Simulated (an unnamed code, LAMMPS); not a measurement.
# Molecular dynamics of aqueous K+ and HSO4-, 6.0 mol of salt per kg of water at 300 K (173 atoms)

Aim: follow aqueous K+ and HSO4-, 6.0 mol of salt per kg of water at 300 K (173 atoms) for a short time with forces from DFT, then look at structure and electrons in the last frame.

Program: the unnamed code. Level of theory: Kohn-Sham DFT, revPBE+D3(BJ), PAW (set soft_2), plane waves. Results are calculated unless marked as measured.

Most raw output is cut from this account.

### Step 1. The starting structure

The cell holds 173 atoms: 66 O, 5 S, 97 H and 5 K. Cell: a = 12.060 Å, b = 12.060 Å, c = 12.060 Å, α = 90.0°, β = 90.0°, γ = 90.0°. 46 H2O, 5 K+, 5 HSO4- placed at random, at 1.43 g/cm³; overlaps pushed apart, then 10 ps at 420 K with Joung-Cheatham ions (J. Phys. Chem. B 112, 9020 (2008)); MMFF94 bonds, angles, torsions, charges and radii (Halgren, J. Comput. Chem. 17, 490 (1996)) in harmonic and 12-6 forms; SPC/E water (Berendsen, Grigera and Straatsma, J. Phys. Chem. 91, 6269 (1987)); charges of ions scaled by 0.85. Snapshot after 20 ps at 300 K and fixed volume.

Before any run, some limits are plain. The network of contacts between molecules at the start is that of the classical potential that made the cell, and needn't be the one that DFT or experiment would give. The concentration wasn't checked against solubility and may exceed it. The density was typed from a rule of thumb and may lie off the real one at this temperature. Sampling is at Γ alone, for a cell whose shortest periodic width is 12 Å.

### Step 2. The classical run that made the cell

A classical potential makes the cell.

This step: classical MD, Joung-Cheatham ions (J. Phys. Chem. B 112, 9020 (2008)); MMFF94 bonds, angles, torsions, charges and radii (Halgren, J. Comput. Chem. 17, 490 (1996)) in harmonic and 12-6 forms; SPC/E water (Berendsen, Grigera and Straatsma, J. Phys. Chem. 91, 6269 (1987)); charges of ions scaled by 0.85 (LAMMPS 22 Jul 2025 - Update 4).

Contents of in.lmp:

```
# aqueous K+ and HSO4-, 6.0 mol of salt per kg of water
units real
atom_style full
boundary p p p
bond_style harmonic
angle_style harmonic
dihedral_style opls
improper_style harmonic
special_bonds lj 0 0 0.5 coul 0 0 0.75
read_data data.lmp
neigh_modify delay 0 every 1 check yes one 4000
comm_modify cutoff 12.0
timestep 0.5
thermo_style custom step time temp pe press density
thermo_modify norm yes
# push overlapping molecules apart
pair_style soft 2.6
pair_coeff * * 0.0
variable a equal ramp(1,60)
fix ad all adapt 1 pair soft a * * v_a
velocity all create 420 839833 mom yes dist gaussian
fix lim all nve/limit 0.03
fix lan all langevin 420 420 50 839834 zero yes
thermo 1000
run 3000 post no
unfix ad
pair_style lj/cut/coul/long 9.0
pair_modify mix arithmetic tail yes
pair_coeff 1 1 0.0763 3.0430   # O
pair_coeff 2 2 0.2681 3.4180   # S
pair_coeff 3 3 0.0763 3.0960   # O
pair_coeff 4 4 0.0100 1.2000   # H
pair_coeff 5 5 0.1553 3.1660   # O
pair_coeff 6 6 0.0000 1.0000   # H
# [... 20 lines left out ...]
compute msd all msd com yes
thermo 5000
fix md all nvt temp 300 300 100
run 20000 post no
print "== T300: mean square displacement over the hold $(c_msd[4]:%.2f) A^2"
unfix md
uncompute msd
write_dump all custom T300.dump id type xs ys zs modify sort id
```

Started as:

```bash
lmp -in in.lmp -log none -nocite
```

The input also reads data.lmp (atoms, bonds and types; not printed here).

### Step 3. Single point at the start

A single point comes first, to see the forces before anything moves.

Contents of input.yaml:

```yaml
crystal:
  lattice:
    - [12.06008, 0.0, 0.0]
    - [0.0, 12.06008, 0.0]
    - [0.0, 0.0, 12.06008]
  atoms:
    - { symbol: O, position: [0.85331, 0.56005, 0.81435] }
    - { symbol: S, position: [0.84078, 0.69145, 0.8182] }
    - { symbol: O, position: [0.9106, 0.73301, 0.73305] }
    - { symbol: O, position: [0.7267, 0.70673, 0.79733] }
    - { symbol: O, position: [0.8739, 0.70791, 0.93205] }
    - { symbol: H, position: [0.9191, 0.53177, 0.85123] }
    - { symbol: O, position: [0.53093, 0.60834, 0.70843] }
    - { symbol: S, position: [0.55117, 0.64129, 0.57758] }
    - { symbol: O, position: [0.55749, 0.75924, 0.58446] }
    - { symbol: O, position: [0.6548, 0.58615, 0.55652] }
    - { symbol: O, position: [0.45563, 0.59551, 0.51991] }
    - { symbol: H, position: [0.58986, 0.64539, 0.7485] }
    - { symbol: O, position: [0.86714, 0.1973, 0.15384] }
    - { symbol: S, position: [0.93951, 0.19876, 0.04382] }
    - { symbol: O, position: [0.90519, 0.10366, 0.98314] }
    - { symbol: O, position: [0.90588, 0.29976, 0.99193] }
    - { symbol: O, position: [0.05344, 0.18603, 0.08349] }
    - { symbol: H, position: [0.92057, 0.20447, 0.21932] }
    - { symbol: O, position: [0.07942, 0.24913, 0.51751] }
    - { symbol: S, position: [0.10765, 0.23039, 0.39046] }
    - { symbol: O, position: [0.18865, 0.3164, 0.36997] }
    - { symbol: O, position: [0.14894, 0.1179, 0.38484] }
    - { symbol: O, position: [0.00629, 0.24627, 0.33192] }
    - { symbol: H, position: [0.00814, 0.20873, 0.53558] }
    - { symbol: O, position: [0.46196, 0.2365, 0.84195] }
    - { symbol: S, position: [0.58829, 0.24764, 0.87252] }
    - { symbol: O, position: [0.64502, 0.1839, 0.78742] }
    - { symbol: O, position: [0.61914, 0.36277, 0.86764] }
    - { symbol: O, position: [0.59127, 0.19916, 0.97999] }
    - { symbol: H, position: [0.44817, 0.1677, 0.80357] }
    - { symbol: O, position: [0.08382, 0.6924, 0.60646] }
    - { symbol: H, position: [0.15508, 0.68261, 0.64772] }
    [... 135 atom lines left out ...]
    - { symbol: H, position: [0.46926, 0.26624, 0.05534] }
    - { symbol: K, position: [0.63065, 0.18133, 0.20699] }
    - { symbol: K, position: [0.74103, 0.40895, 0.70596] }
    - { symbol: K, position: [0.67303, 0.83851, 0.98356] }
    - { symbol: K, position: [0.10423, 0.45847, 0.70319] }
    - { symbol: K, position: [0.74145, 0.85505, 0.62104] }
kpoints:
  mp_grid: { grid: [1, 1, 1] }
hamiltonian:
  xc: revpbe
  dispersion: d3bj
scf:
  occupations: { method: fixed }
output:
  forces: true
```

Started as:

```bash
dft run input.yaml --threads 4 --pin off --max-ram 8192MiB --backend cpu --events-out ev --progress --plain --runs-dir out
```

Elapsed: 20 s, on 4 threads of Arm Neoverse V1, shared host; peak memory 2.2 GiB; 75 s of CPU time.

The run gave:

* free energy: -51345.1514 eV
* free energy per atom: -296.7928 eV/atom
* SCF cycles: 9
* r.m.s. force component: 0.7724 eV/Å
* longest force: 5.276 eV/Å
* Fermi energy: -0.3401 eV

The r.m.s. force component of 0.77 eV/Å sets the starting point.

Length of the force by element:

```tsv
element	coordination	atoms	mean length of the force (eV/Å)	spread	least	most
H	all	97	1.10	0.288	0.301	1.71
K	all	5	0.604	0.0964	0.495	0.759
O	all	66	1.12	0.839	0.125	4.02
S	all	5	3.01	1.21	1.85	5.28
```

### Step 4. Dynamics at 300 K

A Langevin thermostat couples each atom to a heat bath, at the price of damped dynamics. The time step is 0.5 fs, short enough for the stretching of bonds to hydrogen.

Edit input.yaml of step 3 so:

```diff
@@ -16 +16,8 @@
   forces: true
+md:
+  timestep: 0.5
+  n_steps: 220
+  ensemble: nvt_langevin
+  temperature: 300
+  initial_velocities: maxwell_boltzmann
+  seed: 7382
```

It took 47 min on 4 threads; peak memory 2.2 GiB; 3.1 h of CPU time.

The program notes that it switched symmetry off.

The trajectory, sampled:

```tsv
time (fs)	T (K)	potential (meV/atom)
0.0	298	0.0
7.5	343	-7.2
14.5	364	-10.5
22.0	372	-12.7
29.5	348	-11.7
36.5	345	-12.9
44.0	356	-15.2
51.5	333	-14.9
58.5	313	-14.9
66.0	281	-11.1
73.5	300	-12.9
80.5	304	-13.2
88.0	303	-13.6
95.5	305	-15.6
102.5	302	-13.6
110.0	353	-18.3
```

Mean square displacement from the first frame to the last: O 0.17 Å², S 0.052 Å², H 0.34 Å², K 0.15 Å².

Table of mean square displacement by time lag:

```tsv
time lag (fs)	H (Å²)	K (Å²)	O (Å²)	S (Å²)
0.5	1.9e-4	6.0e-6	1.4e-5	6.5e-6
2.5	0.00451	1.5e-4	3.4e-4	1.6e-4
5.0	0.0150	5.9e-4	0.00132	6.1e-4
7.0	0.0252	0.00115	0.00251	0.00115
9.5	0.0401	0.00210	0.00446	0.00197
11.5	0.0542	0.00306	0.00636	0.00270
14.0	0.0723	0.00450	0.00908	0.00365
16.0	0.0853	0.00584	0.0115	0.00438
18.5	0.101	0.00775	0.0148	0.00525
20.5	0.113	0.00946	0.0176	0.00591
23.0	0.129	0.0118	0.0214	0.00667
25.0	0.140	0.0139	0.0245	0.00725
27.5	0.152	0.0167	0.0285	0.00797
30.0	0.161	0.0198	0.0327	0.00872
32.0	0.167	0.0224	0.0361	0.00934
34.5	0.172	0.0259	0.0404	0.0101
36.5	0.174	0.0288	0.0439	0.0108
39.0	0.177	0.0325	0.0484	0.0116
41.0	0.180	0.0356	0.0519	0.0122
43.5	0.185	0.0397	0.0564	0.0129
45.5	0.189	0.0431	0.0600	0.0135
48.0	0.194	0.0474	0.0644	0.0143
50.0	0.198	0.0509	0.0679	0.0150
52.5	0.204	0.0555	0.0722	0.0160
55.0	0.209	0.0601	0.0764	0.0171
```

The drift taken off is the plain mean over atoms, not the centre of mass, so with hydrogen in the cell the heavy atoms' values at short lags are too large.

Over the second half of 110 fs the temperature averages 308 K with swings of 16 K r.m.s. From first frame to last H has the largest mean square displacement, 0.34 Å² at the end; the farthest move is 1.32 Å. The run spans 0.11 ps, too short for its means to be equilibrium values.

### Step 5. Local order late in the run

The g(r) is a mean over the second half; what follows it is taken at the last frame.

Bonds before and after, by the cutoffs listed below:

```tsv
pair	bonds before	bonds after	mean before (Å)	mean after (Å)	spread before (Å)	spread after (Å)
H-O	97	97	0.999	0.989	0.006	0.028
O-S	20	20	1.476	1.513	0.072	0.063
```

Density 1.43 g/cm³, 10.14 Å³ an atom.

Mean of 14 frames. Pair distribution functions g(r), in bins of 0.2 Å:

```tsv
r (Å)	total	H-H	H-O	H-K	H-S	O-O	O-K
0.90	3.40	0.00	7.95	0.00	0.00	0.00	0.00
1.10	1.25	0.00	2.93	0.00	0.00	0.00	0.00
1.30	0.01	0.01	0.01	0.00	0.00	0.00	0.00
1.50	1.21	2.32	0.31	0.00	0.00	0.00	0.00
1.70	0.68	0.52	1.04	0.00	0.00	0.00	0.00
1.90	0.42	0.32	0.73	0.00	0.00	0.00	0.00
2.10	0.55	1.00	0.47	0.00	1.22	0.00	0.00
2.30	0.61	1.36	0.33	0.00	0.32	0.20	0.00
2.50	0.83	1.17	0.39	0.10	0.11	1.84	0.79
2.70	0.85	0.81	0.55	0.41	0.48	1.62	4.25
2.90	1.02	0.83	1.04	1.10	1.19	1.36	1.99
3.10	1.19	0.85	1.33	2.55	1.40	1.28	1.46
3.30	1.13	1.02	1.32	2.15	1.19	0.74	0.87
3.50	1.11	1.12	1.19	1.41	0.67	0.96	0.47
3.70	1.08	1.19	1.06	0.81	0.73	1.09	0.79
3.90	1.06	1.12	1.08	0.90	0.87	0.89	1.00
4.10	1.03	0.97	1.06	0.84	1.21	0.94	1.23
4.30	1.02	1.09	1.00	0.81	1.30	0.97	0.86
4.50	1.02	1.05	1.02	0.89	1.04	0.97	1.21
4.70	0.98	0.95	0.94	0.75	1.19	0.98	1.73
4.90	0.95	0.96	0.86	0.97	1.13	1.10	0.94
5.10	0.92	0.95	0.91	0.92	0.89	0.96	0.60
5.30	0.98	0.92	1.00	1.16	0.95	1.01	0.89
5.50	1.00	0.93	1.04	1.05	0.98	1.06	0.74
5.70	0.99	0.99	0.97	0.91	1.17	1.12	0.56
5.90	0.98	0.98	1.02	1.01	0.94	0.90	1.17
```

Bonds by pair of elements; cutoffs follow the first minimum of g(r), held within bounds set by covalent radii, and pairs that aren't listed don't count as bonded:

```tsv
pair A-B	cutoff (Å)	bonds	mean length (Å)	spread (Å)	shortest (Å)	B about A	A about B
H-O	1.21	97	0.989	0.028	0.933	1	1.47
O-K	3.15	29	2.82	0.137	2.60	0.439	5.8
O-S	2.09	20	1.51	0.063	1.42	0.303	4
```

The cutoff for O-K falls short of the minimum of g(r), so counts run low and odd coordinations can be artefacts.

How many atoms have how many bonded neighbours:

```tsv
element	mean	1	2	3	4	5	6
H	1	97	0	0	0	0	0
K	5.8	0	0	0	0	1	4
O	2.21	8	39	16	3	0	0
S	4	0	0	0	5	0	0
```

Bond angles (no mean is given where the spread exceeds 20°):

```tsv
angle	count	mean (°)	spread (°)
O-K-O	70	-	-
H-O-H	46	102	5.2
H-O-K	42	110	19.9
O-S-O	30	109	4.9
K-O-S	9	109	8.7
```

Hydrogen bonds between water molecules (O–O under 3.5 Å, H–O···O angle under 30°):

```tsv
hydrogen bonds to other water	molecules
0	1
1	6
2	14
3	17
4	7
5	1
```

First shells of the ions:

```tsv
ion	count	shell	mean number
K	5	water O within 3.6 A	4.8
```

Bond length by coordination (bonds to H left out):

```tsv
element	coordination	atoms	mean bond length (Å)
K	5	1	2.81
K	6	4	2.82
O	1	8	1.49
O	2	10	2.03
O	3	16	2.70
O	4	3	2.82
```

The 46 water molecules hold 2.57 hydrogen bonds each to other water on average, with a mean O–O distance of 2.84 Å. Ion shells in this frame: K 4.8 (water O within 3.6 Å).

### Step 6. Single point at the last frame

The last frame is solved once more, with the analyses that the dynamics left out.

Contents of input.yaml:

```yaml
crystal:
  lattice:
    - [12.06008, 0.0, 0.0]
    - [0.0, 12.06008, 0.0]
    - [0.0, 0.0, 12.06008]
  atoms:
    - { symbol: O, position: [0.86508, 0.55303, 0.83691] }
    - { symbol: S, position: [0.84239, 0.68444, 0.82087] }
    - { symbol: O, position: [0.8986, 0.71655, 0.72277] }
    - { symbol: O, position: [0.7179, 0.68465, 0.81588] }
    - { symbol: O, position: [0.88159, 0.74547, 0.91821] }
    - { symbol: H, position: [0.94601, 0.54843, 0.86928] }
    - { symbol: O, position: [0.52007, 0.59339, 0.70445] }
    - { symbol: S, position: [0.54295, 0.63525, 0.57787] }
    - { symbol: O, position: [0.54743, 0.75772, 0.58798] }
    - { symbol: O, position: [0.64973, 0.59171, 0.53802] }
    - { symbol: O, position: [0.44536, 0.59132, 0.51693] }
    - { symbol: H, position: [0.57488, 0.63296, 0.75043] }
    - { symbol: O, position: [0.8958, 0.17514, 0.1794] }
    - { symbol: S, position: [0.94797, 0.19612, 0.05657] }
    - { symbol: O, position: [0.93219, 0.09111, 0.99637] }
    - { symbol: O, position: [0.88821, 0.28983, 0.00502] }
    - { symbol: O, position: [0.07069, 0.21052, 0.0758] }
    - { symbol: H, position: [0.94708, 0.20938, 0.23254] }
    - { symbol: O, position: [0.06961, 0.25628, 0.53605] }
    - { symbol: S, position: [0.10689, 0.2277, 0.41721] }
    - { symbol: O, position: [0.18557, 0.31481, 0.3768] }
    - { symbol: O, position: [0.14891, 0.11117, 0.41963] }
    - { symbol: O, position: [0.00336, 0.23848, 0.34655] }
    - { symbol: H, position: [0.00125, 0.20295, 0.55788] }
    - { symbol: O, position: [0.47993, 0.26138, 0.80637] }
    - { symbol: S, position: [0.60397, 0.24296, 0.85752] }
    - { symbol: O, position: [0.67778, 0.18682, 0.77641] }
    - { symbol: O, position: [0.63179, 0.35716, 0.88151] }
    - { symbol: O, position: [0.58332, 0.16987, 0.95405] }
    - { symbol: H, position: [0.44725, 0.19134, 0.78894] }
    - { symbol: O, position: [0.09399, 0.66953, 0.60193] }
    - { symbol: H, position: [0.15166, 0.67318, 0.65729] }
    [... 135 atom lines left out ...]
    - { symbol: H, position: [0.43241, 0.20703, 0.06971] }
    - { symbol: K, position: [0.63789, 0.20519, 0.16005] }
    - { symbol: K, position: [0.73791, 0.43331, 0.69616] }
    - { symbol: K, position: [0.66674, 0.84414, 0.97569] }
    - { symbol: K, position: [0.14473, 0.4437, 0.70552] }
    - { symbol: K, position: [0.74484, 0.85215, 0.60364] }
kpoints:
  mp_grid: { grid: [1, 1, 1] }
hamiltonian:
  xc: revpbe
  dispersion: d3bj
scf:
  occupations: { method: fixed }
output:
  forces: true
  stress: true
  populations: true
  dos:
    method: { smearing: { sigma: 0.15 } }
    de: 0.1
    projected: { site_lists: { H: [H], K: [K], O: [O], S: [S] } }
  eigenvalues: true
  write_density: true
  write_potential: true
  volumetric_format: npy
```

Elapsed: 39 s, on 4 threads; peak memory 2.4 GiB.

Numbers from this run:

```
free energy                                      : -51348.3096 eV
free energy per atom                             : -296.8110 eV/atom
SCF cycles                                       : 9
pressure                                         : 0.5679 GPa
r.m.s. force component                           : 0.7244 eV/Å
longest force                                    : 3.438 eV/Å
Fermi energy                                     : -0.3281 eV
gap (highest filled to lowest empty level) : 4.402 eV
spilling of the projection                       : 0.01269
```

(Continued in part 2 of 2.)

[Logs are printed without paths, hosts, clocks, repeated set-up lines and the standing remarks that a program may print on its own settings, such as how far it seeks lower states.]

[Hosts, paths, dates, database ids (printed as entryN), source tags and the programs' standing remarks are cut or masked in the printed files.]

[The MMFF94 radii named for the starting cell were scaled by 0.96; in molecules described by MMFF94, hydrogen bound to N, O or S took a small fixed 12-6 site in their place.]
